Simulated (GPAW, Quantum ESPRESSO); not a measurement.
## Near-edge structure at the Ti K edge of NaTiO2 (R-3m)

What does one-electron theory with a core hole give for the Ti K edge of NaTiO2 (R-3m)?

Calculated with GPAW 26.7.0; X-ray absorption from dipole matrix elements to empty bands, plane-wave PAW LDA.

## (1) The structure

The structure is trigonal, space group R-3m (No. 166). Conventional cell: a = 3.013 Å, b = 3.013 Å, c = 16.197 Å, α = 90.00°, β = 90.00°, γ = 120.00°. Nearest to Ti lie 6 O at 2.07 Å. Nearest to Na lie 6 O at 2.35 Å. Nearest to O lie 3 Ti at 2.07 Å and 3 Na at 2.35 Å. Farther neighbours and most contacts between anions are not listed.

As a file:

```cif
data_structure
_symmetry_space_group_name_H-M 'P 1'
_symmetry_Int_Tables_number 1
_cell_length_a 5.6724
_cell_length_b 5.6724
_cell_length_c 5.6724
_cell_angle_alpha 30.805
_cell_angle_beta 30.805
_cell_angle_gamma 30.805
_cell_volume 42.45
loop_
_atom_site_label
_atom_site_type_symbol
_atom_site_fract_x
_atom_site_fract_y
_atom_site_fract_z
_atom_site_occupancy
Ti1 Ti 0.50000 0.50000 0.50000 1
Na2 Na 0.00000 0.00000 0.00000 1
O3 O 0.23620 0.23620 0.23620 1
O4 O 0.76380 0.76380 0.76380 1
```

## (2) Ground state of the crystal

A plain self-consistent run shows whether there is a gap, which decides the set-up of the core-hole run.

scf.py reads:

```python
import numpy as np
from ase import Atoms
from ase.parallel import parprint, paropen
from gpaw import GPAW, PW, FermiDirac, Mixer, MixerDif, setup_paths
from gpaw.test import gen
setup_paths.insert(0, '.')
gen('Ti', name='nch1s', xcname='LDA', corehole=(1, 0, 0), write_xml=True)
from gpaw.mpi import world
world.barrier()

atoms = Atoms('TiNaO2',
    cell=[[1.50659145, 0.86983098, 5.39904549],
     [-1.50659145, 0.86983098, 5.39904549],
     [0, -1.73966196, 5.39904549]],
    scaled_positions=[[0.5, 0.5, 0.5],
     [0, 0, 0],
     [0.23619639, 0.23619639, 0.23619639],
     [0.76380361, 0.76380361, 0.76380361]],
    pbc=True)
atoms.calc = calc = GPAW(legacy_gpaw=True, mode=PW(500, force_complex_dtype=True), xc='LDA', setups={0: 'nch1s'},
    kpts={'size': (10, 10, 10), 'gamma': True}, occupations=FermiDirac(0.05),
    charge=0, mixer=Mixer(0.1, 5, 50), maxiter=150,
    convergence={'density': 0.0001, 'eigenstates': 1e-6}, txt='scf.txt')
energy = atoms.get_potential_energy() + calc.get_reference_energy()
ef = calc.get_fermi_level()
out = dict(energy=energy, fermi=ef, forces=atoms.get_forces().tolist())
parprint(f'all-electron energy {energy:.4f} eV, Fermi level {ef:.4f} eV')
ev = np.array([[calc.get_eigenvalues(k, s) for k in range(len(calc.get_ibz_k_points()))] for s in range(calc.get_number_of_spins())])
out['homo'], out['lumo'], out['counts'] = ev[ev < ef].max(), ev[ev > ef].min(), sorted(set((ev < ef).sum((0, 2)).tolist()))
out['filled'] = (ev[:, 0] < ef).sum(1).tolist()
import json
with paropen('out.json', 'w') as f:
    json.dump(out, f)
```

Launch:

```bash
> OMP_NUM_THREADS=1 mpirun -n 4 gpaw python scf.py
```

Numbers of over 12 decimals in the logs are rounded to 6 here.

The log of the run:

```text
Input parameters:
  convergence: {density: 0.0001,
                eigenstates: 1e-06}
  kpts: {gamma: True,
         size: (10, 10, 10)}
  maxiter: 150
  mixer: {backend: pulay,
          beta: 0.1,
          method: separate,
          nmaxold: 5,
          weight: 50}
  mode: {ecut: 500.0,
         force_complex_dtype: True,
         name: pw}
  occupations: {fixmagmom: False,
                name: fermi-dirac,
                width: 0.05}
  setups: {0: nch1s}

Initialize ...

[... PAW data sets ...]

Reference energy: -31628.473734  # eV

Spin-paired calculation

[... convergence settings ...]
Symmetries present (total): 12
  [... symmetry matrices ...]

1000 k-points: 10 x 10 x 10 Monkhorst-Pack grid + [1/20,1/20,1/20]
116 k-points in the irreducible part of the Brillouin zone
       k-points in crystal coordinates                weights
   0:     0.00000000    0.00000000    0.00000000          1/1000
   1:     0.10000000    0.00000000   -0.10000000          6/1000
   2:     0.10000000    0.00000000    0.00000000          6/1000
   3:     0.10000000    0.10000000   -0.10000000          6/1000
   4:     0.10000000    0.10000000    0.00000000          6/1000
   5:     0.10000000    0.10000000    0.10000000          2/1000
   6:     0.20000000   -0.10000000   -0.10000000          6/1000
   7:     0.20000000    0.00000000   -0.20000000          6/1000
   8:     0.20000000    0.00000000   -0.10000000         12/1000
   9:     0.20000000    0.00000000    0.00000000          6/1000
          ...
 115:     0.50000000    0.50000000    0.50000000          1/1000

Wave functions: Plane wave expansion
  Cutoff energy: 500.000 eV
  Number of coefficients (min, max): 1046, 1124
  Pulay-stress correction: 0.000000 eV/Ang^3 (de/decut=0.000000)
  Using FFTW library
  Wavefunction extrapolation:
    Improved wavefunction reuse through dual PAW basis

Occupation numbers: Fermi-Dirac:
  width: 0.0500  # eV

Eigensolver
   Davidson(niter=2)

Densities:
  Coarse grid: 30*30*30 grid
  Fine grid: 60*60*60 grid
  Total Charge: 0.000000

Density mixing:
  Method: separate
  Backend: pulay
  Linear mixing parameter: 0.1
  old densities: 5
  Width of damping distribution: 1.1
  Damping of long wavelength oscillations: 50

[... Hamiltonian set-up ...]
Number of atoms: 4
Number of atomic orbitals: 28
Number of bands in calculation: 23
Number of valence electrons: 31
Bands to converge: occupied

... initialized

Initializing position-dependent things.

Density initialized from atomic densities
Creating initial wave functions:
  23 bands from LCAO basis set

       O

       Ti

       O

       Na

Atomic positions and initial magnetic moments

Positions:
   0 Ti     0.000000    0.000000    8.098568    ( 0.0000,  0.0000,  0.0000)
   1 Na     0.000000    0.000000    0.000000    ( 0.0000,  0.0000,  0.0000)
   2 O     -0.000000    0.000000    3.825705    ( 0.0000,  0.0000,  0.0000)
   3 O     -0.000000   -0.000000   12.371431    ( 0.0000,  0.0000,  0.0000)

Unit cell:
           periodic     x           y           z      points  spacing
  1. axis:    yes    1.506591    0.869831    5.399045    30     0.0859
  2. axis:    yes   -1.506591    0.869831    5.399045    30     0.0859
  3. axis:    yes    0.000000   -1.739662    5.399045    30     0.0859

  Lengths:   5.672399   5.672399   5.672399
  Angles:   30.805261  30.805261  30.805261

Effective grid spacing dv^(1/3) = 0.1163

iter:   1   -33.165494
iter:   2   -31.513170   -1.27  -1.05
iter:   3   -30.380139   -1.11  -1.17
iter:   4   -30.362244   -2.59  -1.48
iter:   5   -30.303449   -1.91  -1.50
iter:   6   -30.273513   -2.56  -2.09
iter:   7   -30.270393   -3.01  -2.34
iter:   8   -30.269868c  -3.64  -2.72
iter:   9   -30.268967c  -4.08  -2.78
iter:  10   -30.268938c  -5.49  -3.60
iter:  11   -30.268929c  -6.77c -3.65
iter:  12   -30.268925c  -6.51c -3.73
iter:  13   -30.268922c  -6.90c -4.00
iter:  14   -30.268924c  -7.35c -4.08c

Converged after 14 iterations.

Dipole moment: (0.000000, -0.000000, 0.000000) |e|*Ang

Energy contributions relative to reference atoms: (reference = -31628.473734)

Kinetic:        +22.776493
Potential:      -23.882173
External:        +0.000000
XC:             -29.141578
Entropy (-ST):   -0.019615
Local:           -0.011858
SIC:             +0.000000
--------------------------
Free energy:    -30.278731
Extrapolated:   -30.268924

Showing only first 2 kpts
 Kpt  Band  Eigenvalues  Occupancy
  0    13      3.80091    2.00000
  0    14      3.80091    2.00000
  0    15      7.69185    0.09323
  0    16      7.69187    0.09319

  1    13      3.33169    2.00000
  1    14      3.56877    2.00000
  1    15      7.75460    0.02749
  1    16      7.95685    0.00049

Fermi level: 7.54094

No gap
No difference between direct/indirect transitions

Forces in eV/Ang:
  0 Ti    0.00000    0.00000   -0.00000
  1 Na    0.00000    0.00000    0.00000
  2 O     0.00000    0.00000   -0.12947
  3 O     0.00000   -0.00000    0.12947
Scalar-relativistic atomic LDA calculation for Ti (Titanium, Z=22)
Core hole in 1s state (1s occupation: 2.0)
600 radial gridpoints.
|------------------------------------------------|
|------------------------------------------------|
[... the atom generator's iteration count ...]

Energy contributions:
-------------------------
Kinetic:     +858.169401
XC:           -40.035523
Potential:  -1669.760805
-------------------------
Total:       -851.626927

state      eigenvalue         ekin         rmax
-----------------------------------------------
1s^2.0 :  -178.412898   235.142209        0.046
2s^2.0 :   -19.674824    40.676506        0.270
2p^6.0 :   -16.315972    39.591103        0.219
3s^2.0 :    -2.287902     8.427789        0.869
3p^6.0 :    -1.425558     7.161594        0.900
3d^2.0 :    -0.164024     3.704740        0.977
4s^2.0 :    -0.168799     0.875365        2.882
4p^0.0 :    -0.056429     0.465286        3.811
-----------------------------------------------
(units: Bohr and Hartree)

Generating PAW setup
Kinetic energy of the core from tauc = 793.509929
Cutoffs:
rc(s)=2.400
rc(p)=2.000
rc(d)=2.000
rc(vbar)=1.800
rc(comp)=2.300
rc(nct)=2.400

Kinetic energy of the core states: 789.184048
Charge: 0.0
Core electrons: 10.0
Valence electrons: 12.0
Pseudo-core charge: 0.000001
Shape function alpha=1.890
Pseudo-electron charge 6.382666
state    eigenvalue         norm
--------------------------------
3s(2) :    -2.287902     0.302066
4s(2) :    -0.168799     0.990650
3p(6) :    -1.425558     0.436626
4p(0) :    -0.056429     0.981035
3d(2) :    -0.164024     0.588737
*d    :     0.835976
--------------------------------

Diagonalizing with gridspacing h=0.050

state   all-electron     PAW
-------------------------------
3s:      -2.287902    -2.288205
3p:      -1.425558    -1.426242
3d:      -0.164024    -0.164519
*f:                    0.065395
-------------------------------
all-electron energy -31658.7427 eV, Fermi level 7.5409 eV
```

It took 45 s on 4 MPI ranks of Arm Neoverse V1, shared host; peak memory 0.23 GiB; 3 min of CPU time.

The mesh shows no gap, so the system is treated as a metal and the core electron is put at the Fermi level (neutral cell).

## (3) Spectrum without a core hole, Ti atom 1

This cheap baseline ignores the attraction of the hole: it shows the absorber's empty states as they are in the ground state. The data set with a hole of occupation 0 only carries the core orbital.

The absorber has 6 O at 2.07 Å (octahedral, site symmetry -3m).

xas.py reads:

```python
import numpy as np
from ase import Atoms
from ase.parallel import parprint, paropen
from gpaw import GPAW, PW, FermiDirac, Mixer, MixerDif, setup_paths
from gpaw.test import gen
setup_paths.insert(0, '.')
gen('Ti', name='nch1s', xcname='LDA', corehole=(1, 0, 0), write_xml=True)
from gpaw.mpi import world
world.barrier()

atoms = Atoms('TiNaO2',
    cell=[[1.50659145, 0.86983098, 5.39904549],
     [-1.50659145, 0.86983098, 5.39904549],
     [0, -1.73966196, 5.39904549]],
    scaled_positions=[[0.5, 0.5, 0.5],
     [0, 0, 0],
     [0.23619639, 0.23619639, 0.23619639],
     [0.76380361, 0.76380361, 0.76380361]],
    pbc=True)
atoms.calc = calc = GPAW(legacy_gpaw=True, mode=PW(500, force_complex_dtype=True), xc='LDA', setups={0: 'nch1s'},
    kpts={'size': (13, 13, 13), 'gamma': True}, occupations=FermiDirac(0.1),
    charge=0, mixer=Mixer(0.1, 5, 50), maxiter=150,
    convergence={'density': 0.0001, 'eigenstates': 1e-6}, txt='scf.txt')
energy = atoms.get_potential_energy() + calc.get_reference_energy()
ef = calc.get_fermi_level()
out = dict(energy=energy, fermi=ef, forces=atoms.get_forces().tolist())
parprint(f'all-electron energy {energy:.4f} eV, Fermi level {ef:.4f} eV')
ev = np.array([[calc.get_eigenvalues(k, s) for k in range(len(calc.get_ibz_k_points()))] for s in range(calc.get_number_of_spins())])
out['homo'], out['lumo'], out['counts'] = ev[ev < ef].max(), ev[ev > ef].min(), sorted(set((ev < ef).sum((0, 2)).tolist()))
out['filled'] = (ev[:, 0] < ef).sum(1).tolist()

from ase.units import Ha
from gpaw.xas import dipole_matrix_elements
nb = int(calc.get_number_of_electrons() / 2) + 34
top = nb
nscf = calc.fixed_density(kpts={'size': (10, 10, 10), 'gamma': True},
    convergence={'eigenstates': 1.0}, txt='nscf.txt')
nscf.diagonalize_full_hamiltonian(nbands=nb)
cell = atoms.cell.array
ops = [cell.T @ U.T @ np.linalg.inv(cell.T) for U in nscf.wfs.kd.symmetry.op_scc]
E = np.arange(-25, 34, 0.1)
fwhm = np.interp(E, [4, 25], [0.94, 3.5])
Y, X, zero, highest = 0, 0, 1e9, 1e9
for spin in range(nscf.get_number_of_spins()):
    wfs = nscf.wfs
    mine = wfs.bd.get_slice()  # this rank's bands
    A = dipole_matrix_elements(wfs.setups[0])
    eps = np.zeros((wfs.kd.nibzkpts, nb))
    d = np.zeros((3, A.shape[1], wfs.kd.nibzkpts, nb), complex)
    for kpt in wfs.kpt_u:
        if kpt.s == spin and 0 in kpt.P_ani:
            eps[kpt.k, mine] = kpt.eps_n * Ha
            d[:, :, kpt.k, mine] = (kpt.weight * wfs.nspins / 2) ** 0.5 * np.inner(A, kpt.P_ani[0])
    world.sum(eps)
    world.sum(d)
    T = np.einsum('amkn,bmkn->abkn', d, d.conj()).real
    T = sum(np.einsum('ai,ijkn,bj->abkn', R, T, R) for R in ops) / len(ops)
    empty = eps > ef
    zero, highest = min(zero, eps[empty].min()), min(highest, eps[:, top - 1].min())
    lines = [(eps, T, empty)] if spin == 0 else lines + [(eps, T, empty)]
for eps, T, empty in lines:
    f = np.einsum('aakn->akn', T).reshape(3, -1)
    x = eps.ravel() - zero
    w = np.interp(x, E, fwhm) / 2.35482
    g = np.exp(-0.5 * ((E[:, None] - x) / w) ** 2) / (w * (2 * np.pi) ** 0.5)
    Y = Y + (f * empty.ravel()) @ g.T
    X = X + (f * ~empty.ravel()) @ g.T
out.update(E=E.round(2).tolist(), xas=Y.tolist(), xes=X.tolist(), zero=zero, valid=highest - zero, nk=len(eps), nb=nb)
for i in range(0, len(E), 10):
    parprint(f'{E[i]:7.2f}', *(f'{v:10.3e}' for v in Y[:, i]))
import json
with paropen('out.json', 'w') as f:
    json.dump(out, f)
```

Launch:

```bash
> OMP_NUM_THREADS=1 mpirun -n 4 gpaw python xas.py
```

The log of the run:

```text
Input parameters:
  convergence: {density: 0.0001,
                eigenstates: 1e-06}
  kpts: {gamma: True,
         size: (13, 13, 13)}
  maxiter: 150
  mixer: {backend: pulay,
          beta: 0.1,
          method: separate,
          nmaxold: 5,
          weight: 50}
  mode: {ecut: 500.0,
         force_complex_dtype: True,
         name: pw}
  occupations: {fixmagmom: False,
                name: fermi-dirac,
[...]
*d    :     0.835976
--------------------------------

Diagonalizing with gridspacing h=0.050

state   all-electron     PAW
-------------------------------
3s:      -2.287902    -2.288205
3p:      -1.425558    -1.426242
3d:      -0.164024    -0.164519
*f:                    0.065395
-------------------------------
all-electron energy -31658.7447 eV, Fermi level 7.5233 eV
[...]
32.00  7.049e-07  7.049e-07  5.033e-07
  33.00  5.689e-07  5.689e-07  4.809e-07
[key lines of the parts left out:]
Converged after 14 iterations.
Dipole moment: (0.000000, -0.000000, 0.000000) |e|*Ang
Free energy:    -30.307859
Fermi level: 7.52329
```

Wall time 3.5 min (4 MPI ranks); peak memory 0.44 GiB; 14 min of CPU time.

The Ti K spectrum, Ti atom 1, no core hole (energy from the lowest empty level; intensity scaled to a mean of 1 over the first 20 eV; polarised curves are means over the symmetry-equivalent atoms):

```csv
E (eV),isotropic,ε ⊥ c,ε ∥ c
-2.0,0.00,0.00,0.00
-1.5,0.00,0.00,0.00
-1.0,0.00,0.00,0.00
-0.5,0.01,0.01,0.00
0.0,0.02,0.03,0.00
0.5,0.03,0.05,0.01
1.0,0.03,0.04,0.01
1.5,0.03,0.02,0.03
2.0,0.07,0.04,0.13
2.5,0.13,0.09,0.21
3.0,0.13,0.12,0.14
3.5,0.08,0.09,0.07
4.0,0.08,0.09,0.05
4.5,0.15,0.18,0.09
5.0,0.29,0.32,0.21
5.5,0.42,0.44,0.39
6.0,0.48,0.43,0.57
6.5,0.52,0.42,0.72
7.0,0.65,0.50,0.93
7.5,0.83,0.67,1.15
8.0,0.94,0.83,1.17
8.5,0.97,0.96,1.00
9.0,0.91,0.98,0.78
9.5,0.73,0.81,0.57
10.0,0.55,0.60,0.45
10.5,0.50,0.52,0.45
11.0,0.54,0.57,0.50
11.5,0.64,0.66,0.60
12.0,0.79,0.76,0.83
12.5,1.00,0.90,1.21
13.0,1.32,1.12,1.74
13.5,1.73,1.42,2.36
14.0,2.16,1.79,2.91
14.5,2.48,2.14,3.16
15.0,2.58,2.39,2.95
15.5,2.47,2.52,2.37
16.0,2.31,2.62,1.70
16.5,2.22,2.75,1.16
17.0,2.20,2.87,0.84
17.5,2.13,2.84,0.71
18.0,1.95,2.57,0.70
18.5,1.67,2.12,0.77
19.0,1.41,1.66,0.90
19.5,1.23,1.29,1.09
20.0,1.15,1.06,1.33
20.5,1.16,0.93,1.62
21.0,1.21,0.86,1.91
21.5,1.28,0.84,2.17
22.0,1.33,0.83,2.34
22.5,1.35,0.83,2.38
23.0,1.33,0.85,2.29
23.5,1.28,0.88,2.08
24.0,1.23,0.93,1.84
24.5,1.20,0.99,1.60
25.0,1.19,1.07,1.42
25.5,1.21,1.16,1.29
26.0,1.24,1.25,1.22
26.5,1.28,1.34,1.17
27.0,1.32,1.41,1.14
27.5,1.35,1.48,1.11
28.0,1.37,1.52,1.08
28.5,1.38,1.55,1.04
29.0,1.39,1.57,1.01
29.5,1.40,1.60,1.00
30.0,1.41,1.62,0.99
30.5,1.42,1.63,1.01
31.0,1.43,1.62,1.04
31.5,1.41,1.58,1.06
32.0,1.35,1.50,1.07
```

Main maxima below 30 eV (height): 2.7 eV (0.14), 8.5 eV (0.97), 15.0 eV (2.58) and 22.5 eV (1.35). A K edge sees empty p states. The first eV above the zero hold little dipole weight, as the lowest empty bands are of d character; the main edge, of 4p character, rises through 0.6 near 11 eV above the zero.

The same matrix elements for filled bands give the Ti K emission of Ti atom 1 (ground-state approximation; energy from the lowest empty level, largest value 1):

```csv
E (eV),emission
-24.00,0.01
-23.25,0.00
-22.50,0.00
-21.75,0.00
-21.00,0.00
-20.25,0.07
-19.50,0.70
-18.75,0.71
-18.00,0.03
-17.25,0.00
-16.50,0.00
-15.75,0.00
-15.00,0.00
-14.25,0.00
-13.50,0.00
-12.75,0.00
-12.00,0.00
-11.25,0.00
-10.50,0.00
-9.75,0.00
-9.00,0.00
-8.25,0.00
-7.50,0.14
-6.75,0.69
-6.00,0.64
-5.25,0.66
-4.50,0.69
-3.75,0.17
-3.00,0.00
-2.25,0.00
-1.50,0.00
-0.75,0.00
0.00,0.00
0.75,0.00
1.50,0.00
2.25,0.00
3.00,0.00
```

Emission maxima: -19.2 eV (1.00), -6.4 eV (0.78) and -4.8 eV (0.75).

## (4) Reference energy of the supercell

The photon energy needs a difference of total energies, so the cell and mesh of the coming hole run are first run without a hole.

scf.py, as its differences from that of step 2:

```diff
@@ -10,13 +10,25 @@
 
-atoms = Atoms('TiNaO2',
-    cell=[[1.50659145, 0.86983098, 5.39904549],
-     [-1.50659145, 0.86983098, 5.39904549],
-     [0, -1.73966196, 5.39904549]],
+atoms = Atoms('Ti4Na4O8',
+    cell=[[-3.0131829, 5.21898588, 0],
+     [-3.0131829, -5.21898588, 0],
+     [0, 3.47932392, 5.39904549]],
     scaled_positions=[[0.5, 0.5, 0.5],
+     [0.5, 0, 0.5],
+     [0, 0, 0.5],
+     [0, 0.5, 0.5],
      [0, 0, 0],
-     [0.23619639, 0.23619639, 0.23619639],
-     [0.76380361, 0.76380361, 0.76380361]],
+     [0, 0.5, 0],
+     [0.5, 0.5, 0],
+     [0.5, 0, 0],
+     [0.76380361, 0.23619639, 0.70858917],
+     [0.76380361, 0.73619639, 0.70858917],
+     [0.26380361, 0.73619639, 0.70858917],
+     [0.26380361, 0.23619639, 0.70858917],
+     [0.23619639, 0.76380361, 0.29141083],
+     [0.23619639, 0.26380361, 0.29141083],
+     [0.73619639, 0.26380361, 0.29141083],
+     [0.73619639, 0.76380361, 0.29141083]],
     pbc=True)
 atoms.calc = calc = GPAW(legacy_gpaw=True, mode=PW(500, force_complex_dtype=True), xc='LDA', setups={0: 'nch1s'},
-    kpts={'size': (10, 10, 10), 'gamma': True}, occupations=FermiDirac(0.05),
+    kpts={'size': (4, 4, 4), 'gamma': True}, occupations=FermiDirac(0.1),
     charge=0, mixer=Mixer(0.1, 5, 50), maxiter=150,
```

Launch:

```bash
> OMP_NUM_THREADS=1 mpirun -n 4 gpaw python scf.py
```

The log of the run:

```text
Input parameters:
  convergence: {density: 0.0001,
                eigenstates: 1e-06}
  kpts: {gamma: True,
         size: (4, 4, 4)}
  maxiter: 150
  mixer: {backend: pulay,
          beta: 0.1,
          method: separate,
          nmaxold: 5,
          weight: 50}
  mode: {ecut: 500.0,
         force_complex_dtype: True,
         name: pw}
  occupations: {fixmagmom: False,
                name: fermi-dirac,
[...]
4s(2) :    -0.168799     0.990650
3p(6) :    -1.425558     0.436626
4p(0) :    -0.056429     0.981035
3d(2) :    -0.164024     0.588737
*d    :     0.835976
--------------------------------

Diagonalizing with gridspacing h=0.050

state   all-electron     PAW
-------------------------------
3s:      -2.287902    -2.288205
3p:      -1.425558    -1.426242
3d:      -0.164024    -0.164519
*f:                    0.065395
-------------------------------
all-electron energy -126634.9832 eV, Fermi level 7.5123 eV
[key lines of the parts left out:]
Converged after 16 iterations.
Dipole moment: (0.000000, 0.000000, 0.000000) |e|*Ang
Free energy:   -121.232097
Fermi level: 7.51233
```

Wall time 70 s (4 MPI ranks); peak memory 0.36 GiB; 4.7 min of CPU time.

Reference energy: -126634.983 eV with the cores included.

[end of part 1 of 2]

[Banner, clock and machine lines of the logs are left out without a mark of their own.]

[Logs are printed without paths, hosts, clocks, repeated set-up lines and the standing remarks that a program may print on its own settings, such as how far it seeks lower states.]

[Hosts, paths, dates, database ids (printed as entryN), source tags and the programs' standing remarks are cut or masked in the printed files.]

[Lists of maxima count a maximum above −3 eV only where it reaches 4 % of the highest in the window and stands out from its surroundings by 2 % of it (1.5 % where it reaches 55 %); shoulders and weaker maxima are passed over, and of the rest the first, up to two pre-edge ones and the few strongest are named.]

[This study's Quantum ESPRESSO runs used version 7.5.]
